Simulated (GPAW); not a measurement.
Consider MgO (P6_3mc).

```xyz
4
Lattice="3.3078 0.0000 0.0000 -1.6539 2.8646 0.0000 0.0000 0.0000 4.9829" Properties=species:S:1:pos:R:3 pbc="T T T"
Mg    1.6539    0.9549    2.5022
Mg    0.0000    1.9098    0.0108
O     1.6539    0.9549    4.4968
O     0.0000    1.9098    2.0053
```

Absorber: atom 3, with 3 Mg at 1.97 Å and 1 Mg at 1.99 Å (tetrahedral, site symmetry 3m). Method: GPAW, LDA, full core hole (charged cell), 12-atom cell with 5.7 Å between holes, 5×5×5 k points, dipole transitions, Gaussian full width 0.9 eV up to 4 eV, rising linearly to 3.5 eV at 25 eV.

Where do the maxima of the O K edge fall?

Main maxima up to 24 eV above the zero (height): 4.1 eV (2.90), 6.9 eV (1.85), 9.6 eV (1.59) and 20.5 eV (1.62). A K edge sees empty p states on the absorber. The total-energy difference plus the lowest empty eigenvalue puts the zero at 534.32 eV. One term is added: -8.83 eV, since the hole is spin-paired here and a spin-polarised one costs that much less in the free atom (computed apart). The photon energy is then 525.49 eV. The functional and the charged cell's background leave an error in such absolute values: in the free atom LDA prices this hole 4.1 eV below PBE (computed apart), and PBE is itself good to a few eV.

The O K spectrum (energy from the lowest empty level; intensity scaled to a mean of 1 over the first 20 eV; polarised curves are means over the symmetry-equivalent atoms):

| E (eV) | isotropic | ε ⊥ c | ε ∥ c |
| --- | --- | --- | --- |
| -2.0 | 0.00 | 0.00 | 0.00 |
| -1.0 | 0.00 | 0.00 | 0.00 |
| 0.0 | 0.01 | 0.01 | 0.01 |
| 1.0 | 0.07 | 0.07 | 0.07 |
| 2.0 | 0.27 | 0.28 | 0.25 |
| 3.0 | 1.05 | 1.16 | 0.82 |
| 4.0 | 2.87 | 3.03 | 2.55 |
| 5.0 | 1.18 | 0.82 | 1.91 |
| 6.0 | 1.14 | 1.11 | 1.19 |
| 7.0 | 1.84 | 2.01 | 1.50 |
| 8.0 | 1.16 | 1.17 | 1.15 |
| 9.0 | 1.34 | 1.14 | 1.75 |
| 10.0 | 1.50 | 1.36 | 1.77 |
| 11.0 | 0.96 | 1.06 | 0.78 |
| 12.0 | 0.61 | 0.72 | 0.38 |
| 13.0 | 0.41 | 0.46 | 0.31 |
| 14.0 | 0.41 | 0.41 | 0.41 |
| 15.0 | 0.58 | 0.57 | 0.61 |
| 16.0 | 0.71 | 0.72 | 0.69 |
| 17.0 | 0.81 | 0.86 | 0.71 |
| 18.0 | 0.98 | 1.04 | 0.86 |
| 19.0 | 1.31 | 1.38 | 1.18 |
| 20.0 | 1.59 | 1.68 | 1.41 |
| 21.0 | 1.58 | 1.71 | 1.33 |
| 22.0 | 1.42 | 1.54 | 1.17 |
| 23.0 | 1.22 | 1.27 | 1.12 |
| 24.0 | 1.04 | 0.98 | 1.14 |
| 25.0 | 0.91 | 0.79 | 1.14 |
| 26.0 | 0.87 | 0.77 | 1.08 |
| 27.0 | 0.92 | 0.86 | 1.03 |
| 28.0 | 0.94 | 0.91 | 1.01 |
| 29.0 | 0.86 | 0.82 | 0.94 |
| 30.0 | 0.70 | 0.65 | 0.81 |
| 31.0 | 0.57 | 0.53 | 0.67 |

The holes are only 5.7 Å apart, so the shape is probably not converged with cell size; no larger cell was run here. The mesh is coarse (0.27 Å⁻¹ between points), so small maxima may be mesh ripples. Lifetime broadening is put in by hand, and intensities beyond about 20 eV depend on it and on the partial waves. The structure is a computed Materials Project entry and may be a hypothetical form.

What the underlying runs cost (GPAW, LDA, MgO, cutoff 500 eV), all on 4 MPI ranks of AMD EPYC 9B14 (Zen 4), shared host:

| run | atoms | k-mesh | spectrum's k-mesh | empty bands | core hole | wall time |
| --- | --- | --- | --- | --- | --- | --- |
| SCF | 4 | 9×9×5 | – | – | – | 11 s |
| core-level spectrum | 12 | 4×4×4 | 5×5×5 | 87 | FCH | 1.7 min |

[Banner, clock and machine lines of the logs are left out without a mark of their own.]

[Logs are printed without paths, hosts, clocks, repeated set-up lines and the standing remarks that a program may print on its own settings, such as how far it seeks lower states.]

[Hosts, paths, dates, database ids (printed as entryN), source tags and the programs' standing remarks are cut or masked in the printed files.]

[Lists of maxima count a maximum above −3 eV only where it reaches 4 % of the highest in the window and stands out from its surroundings by 2 % of it (1.5 % where it reaches 55 %); shoulders and weaker maxima are passed over, and of the rest the first, up to two pre-edge ones and the few strongest are named.]
